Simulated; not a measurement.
# Optical response of a layer of CuS (model structure)

Aim: how much light one layer of CuS (model structure) absorbs, and at which energies. The cell was made here by substitution or stacking, whether or not such a phase is known.

Main program and level: unnamed code; DFT, PBE, plane-wave PAW, default files, scalar-relativistic, independent-particle optical response without local fields.

Report form: the programs' logs are mostly left out.

## Step 1: The structure

The cell holds 4 atoms: 2 Cu and 2 S. Cell: a = 3.572 Å, b = 3.572 Å, c = 29.503 Å, α = 90.0°, β = 90.0°, γ = 90.0°. All Se replaced by S in a single layer of CuSe. Vacuum lies along c. The height across the vacuum is the one that the program set for its solve, not the one typed.

## Step 2: Relaxation

Spectra hang on bond lengths, so the cell is first brought to its minimum.

This step: DFT, PBE, plane-wave PAW, default files, scalar-relativistic, relaxation.

The input, input.yaml:

```yaml
crystal:
  lattice:
    - [3.57237031, 0.0, 0.0]
    - [0.0, 3.57237031, 0.0]
    - [0.0, 0.0, 19.01288089]
  atoms:
    - { symbol: Cu, position: [0.5, 0.0, 0.5] }
    - { symbol: Cu, position: [0.0, 0.5, 0.5] }
    - { symbol: S, position: [0.0, 0.0, 0.57498802] }
    - { symbol: S, position: [0.5, 0.5, 0.42501198] }
  periodic: [true, true, false]
kpoints:
  mp_grid: { grid: [8, 8, 1] }
scf:
  occupations: { method: fermi_dirac, width: 0.05 }
hamiltonian:
  xc: pbe
  pseudopotentials: { kind: paw }
output:
  forces: true
  stress: true
relax:
  f_tol: 0.02
  max_steps: 50
  cell: {}
```

Run with:

```console
$ dft run input.yaml --threads 4 --pin off --max-ram 8192MiB --backend cpu --events-out ev --progress --plain --runs-dir out
```

Run time: 17 s. Hardware: 4 threads of Intel Xeon 6975P-C (Granite Rapids), shared host; peak memory 0.86 GiB; 64 s of CPU time.

With the open boundary the program solves in a cell lengthened to 29.5 Å along the normal; volumes below are of that cell.

The steps of the relaxation:

```csv
step,energy less that of the first step (eV),largest force component (eV/Å),volume (Å³)
1,0.0000,0.4588,376.51
2,-0.0445,0.1713,384.91
3,-0.1134,0.3289,410.42
4,-0.1510,0.2416,450.62
5,-0.1638,0.1153,438.56
6,-0.1653,0.0092,439.11
7*,-0.1721,0.0070,439.11
8,-0.1724,0.0009,441.58
9*,-0.1725,0.0009,441.58
```

Relaxation steps marked * repeat the geometry before them on a plane-wave basis chosen anew for their cell, so energy and pressure can jump there.

Forces are held to the 16 operations that the run works with; a distortion that breaks them can't arise in this run.

```csv
cell as run,before,after,change
a (Å),3.572,3.869,+8.3 %
b (Å),3.572,3.869,+8.3 %
```

The atoms that moved most (Å, along periodic axes as changes of fractional coordinates times the final cell, across vacuum about the mean position):

```csv
atom,dx,dy,dz,length
S3,0.000,0.000,-0.179,0.179
S4,0.000,0.000,0.179,0.179
```

Final coordinates:

```xyz
4
Lattice="3.8688 0.0000 0.0000 0.0000 3.8688 0.0000 0.0000 0.0000 29.5030" Properties=species:S:1:pos:R:3
Cu    1.9344    0.0000    9.5064
Cu    0.0000    1.9344    9.5064
S     0.0000    0.0000   10.7530
S     1.9344    1.9344    8.2599
```

The relaxation ends with a largest force component of 8.7e-4 eV/Å.

## Step 3: Ground state and bands

First the ground state: is it a metal or has it a gap?

This step: DFT, PBE, plane-wave PAW, default files, scalar-relativistic, ground state.

The cell differs from the one that the last finished run ended in (c 29.503 → 17.490 Å).

The input, input.yaml:

```yaml
crystal:
  lattice:
    - [3.8687820824, 0.0, 0.0]
    - [0.0, 3.8687820824, 0.0]
    - [0.0, 0.0, 17.49]
  atoms:
    - { symbol: Cu, position: [0.5, 0.0, 0.5] }
    - { symbol: Cu, position: [0.0, 0.5, 0.5] }
    - { symbol: S, position: [0.0, 0.0, 0.5712728283] }
    - { symbol: S, position: [0.5, 0.5, 0.4287271717] }
kpoints:
  mp_grid: { grid: [7, 7, 1] }
  band_path:
    path: [[0.5, 0.5, 0.0], [0.0, 0.0, 0.0], [0.0, 0.5, 0.0], [0.5, 0.5, 0.0]]
    npoints: 20
scf:
  occupations: { method: fermi_dirac, width: 0.05 }
  n_extra_bands: 8
hamiltonian:
  xc: pbe
  pseudopotentials: { kind: paw }
output:
  forces: true
  stress: true
  populations: true
  write_bands: true
  write_density: true
  write_potential: true
  elf: true
  volumetric_format: npy
```

It took 2.5 s on 4 threads; peak memory 0.71 GiB.

Read-outs, printed or worked out from the files:

* free energy: -15054.6350 eV
* Fermi energy: -1.986 eV
* electrons: 50
* symmetry operations: 16
* gap on the path: 0 eV

There are states at the Fermi level within the smearing, so the occupations stay smeared and the carriers get a Drude term. The cell is left with forces up to 0.02 eV/Å after its relaxation.

The electronic bands at the labelled points (eV, zero at the Fermi level; # counts the bands kept):

```csv
point,#13,#14,#15,#16,#17,#18,#19,#20
M,-1.63,-1.63,-1.49,-1.49,5.22,5.22,6.27,6.27
halfway,-1.43,-0.45,-0.29,-0.13,5.34,5.87,6.17,6.43
Γ,-1.59,0.35,0.62,0.62,3.46,4.17,4.18,5.52
halfway,-0.90,-0.08,0.20,0.47,4.24,4.47,5.79,6.06
X,-0.21,-0.21,-0.05,-0.05,4.59,4.59,7.07,7.07
halfway,-1.04,-1.04,-0.70,-0.70,5.72,5.72,6.07,6.07
M,-1.63,-1.63,-1.49,-1.49,5.22,5.22,6.27,6.27
```

Valence density in the ca plane at fractional y = 0.000, with atoms of Cu and S within 0.2 Å of it. It is the smooth field of the valence electrons, not physical close to the nuclei.

Ten steps, logarithmic in the rise over the least value, from '0' (0 e/Å³) to '9' (48 e/Å³), each cell a mean:
```
00000000000000000000001221210000000000000000
00000000000000000000001122110000000000000000
00000000000000000000123211000000000000000000
00000000000000000000378510000000000000000000
00000000000000000000389610000000000000000000
00000000000000000000256310000000000000000000
00000000000000000000011111100000000000000000
00000000000000000000001122210000000000000000
00000000000000000000001221220000000000000000
```
Atoms in or near the plane, at fractional coordinates: Cu at (0.50, 0.50), S at (0.57, 0.00).

ELF in the ca plane at fractional y = 0.000, with atoms of Cu and S within 0.2 Å of it. It is the smooth field of the valence electrons, not physical close to the nuclei.

Ten even steps from '0' (0.00) to '9' (0.92), each cell a mean:
```
00000000000000000000025853899631000000000000
00000000000000000000113688997520000000000000
00000000000000000001112246654200000000000000
00000000000000000011246212210000000000000000
00000000000000000011268311100000000000000000
00000000000000000011133223431000000000000000
00000000000000000001112368876310000000000000
00000000000000000000124787998620000000000000
00000000000000000000026730799731000000000000
```
Atoms in or near the plane, at fractional coordinates: Cu at (0.50, 0.50), S at (0.57, 0.00).

## Step 4: Spectrum

With the density converged, the vertical transitions are summed over the zone.

This step: DFT, PBE, plane-wave PAW, default files, scalar-relativistic, independent-particle optical response without local fields.

input.yaml, the sections that differ from step 3:

```yaml
kpoints:
  mp_grid: { grid: [9, 9, 1] }
scf:
  occupations: { method: fermi_dirac, width: 0.05 }
output:
  optics:
    e_range: [0, 15]
    de: 0.05
    sigma: 0.15
    drude_damping: 0.03
    nscf_kmesh: { grid: [16, 16, 1] }
    bands: { spectra_wanted_up_to: 15 }
# crystal, hamiltonian: as in step 3
```

The job ended after 26 s (4 threads; peak memory 1.8 GiB; 98 s of CPU time).

Read-outs, printed or worked out from the files:

- strongest absorbance peak: 6.493 eV
- peak absorbance: 15.50 %
- bands summed: 80
- spectra valid up to: 20.88 eV
- program's estimate of the k-sum error in Im epsilon: 0.29 %
- electrons in the f-sum: 17.63

The absorbance of the free sheet, E ∥ x or y by photon energy; read off at these points:

```csv
photon energy (eV),"absorbance of the free sheet, E ∥ x or y (%)"
0.50,0.916
1.00,0.210
1.50,0.129
2.00,2.38
2.35,4.40
2.50,3.68
3.00,1.32
3.50,0.539
4.00,2.70
4.10,3.22
4.50,1.60
5.00,6.01
5.50,5.92
6.00,6.31
6.50,15.5
7.00,9.00
7.50,7.14
8.00,11.1
8.50,15.2
9.00,14.6
9.50,12.5
10.00,8.06
10.50,4.52
11.00,5.82
11.15,6.82
11.50,5.44
12.00,4.77
12.50,4.39
13.00,4.07
13.50,3.96
14.00,3.85
14.50,3.45
15.00,3.39
```

The Im polarisability per area, E ∥ x or y has structure finer than the step of the table below, so its rows give means over 0.5 eV, whole bins alone (the curve runs from 0.3 to 15 eV). Peaks (eV: height): 2.35: 3.08, 4.10: 1.27, 6.50: 4.47, 8.50: 3.33, 11.15: 1.03.

The Im polarisability per area, E ∥ x or y by photon energy; means over each step:

```csv
photon energy (eV),"Im polarisability per area, E ∥ x or y (Å)"
1.0,0.368
1.5,0.166
2.0,1.73
2.5,2.59
3.0,0.901
3.5,0.237
4.0,0.864
4.5,0.854
5.0,1.98
5.5,1.87
6.0,1.99
6.5,3.85
7.0,2.33
7.5,1.64
8.0,2.35
8.5,3.20
9.0,2.92
9.5,2.31
10.0,1.40
10.5,0.742
11.0,0.828
11.5,0.800
12.0,0.649
12.5,0.570
13.0,0.504
13.5,0.484
14.0,0.443
14.5,0.401
```

Table of Re polarisability per area, E ∥ x or y by photon energy:

```csv
photon energy (eV),"Re polarisability per area, E ∥ x or y (Å)"
0.5,-33.3
1.0,-6.42
1.5,-1.10
2.0,1.52
2.5,-0.209
3.0,-0.825
3.5,0.876
4.0,1.80
4.5,2.13
5.0,1.83
5.5,1.35
6.0,1.99
6.5,0.793
7.0,-0.315
7.5,-0.0366
8.0,1.21
8.5,-0.0627
9.0,-0.851
9.5,-1.61
10.0,-1.65
10.5,-1.52
11.0,-0.702
11.5,-1.01
12.0,-0.834
12.5,-0.837
13.0,-0.732
13.5,-0.651
14.0,-0.698
14.5,-0.574
15.0,-0.605
```

## Step 5: Summary of results

| Property | Result |
| --- | --- |
| gap on the path | 0 eV |
| strongest absorbance peak | 6.49 eV |
| peak absorbance | 15.5 % |

At this level (PBE, independent particles) the CuS sheet is metallic or nearly so and absorbs 3.9 % of green light at normal incidence. In the base run the highest peak of the absorbance, the carriers’ rise at the lowest energies apart, is 15.5 % of normally incident light, at 6.49 eV (E ∥ x, up to 15 eV). The carriers' damping of 0.03 eV is typed, not computed; it shapes the response at the lowest energies. The run has no spin polarisation; magnetic order or correlation, untested here, could change the spectrum. In the base run the cell is 17.5 Å high, and the in-plane polarisability is (ε − 1) times that height over 4π; a run in another cell uses its own height. The Fermi-Dirac width of 0.05 eV acts as an electron temperature of 580 K in the carriers' term.

[Logs are printed without paths, hosts, clocks, repeated set-up lines and the standing remarks that a program may print on its own settings, such as how far it seeks lower states.]

[Hosts, paths, dates, database ids (printed as entryN), source tags and the programs' standing remarks are cut or masked in the printed files.]
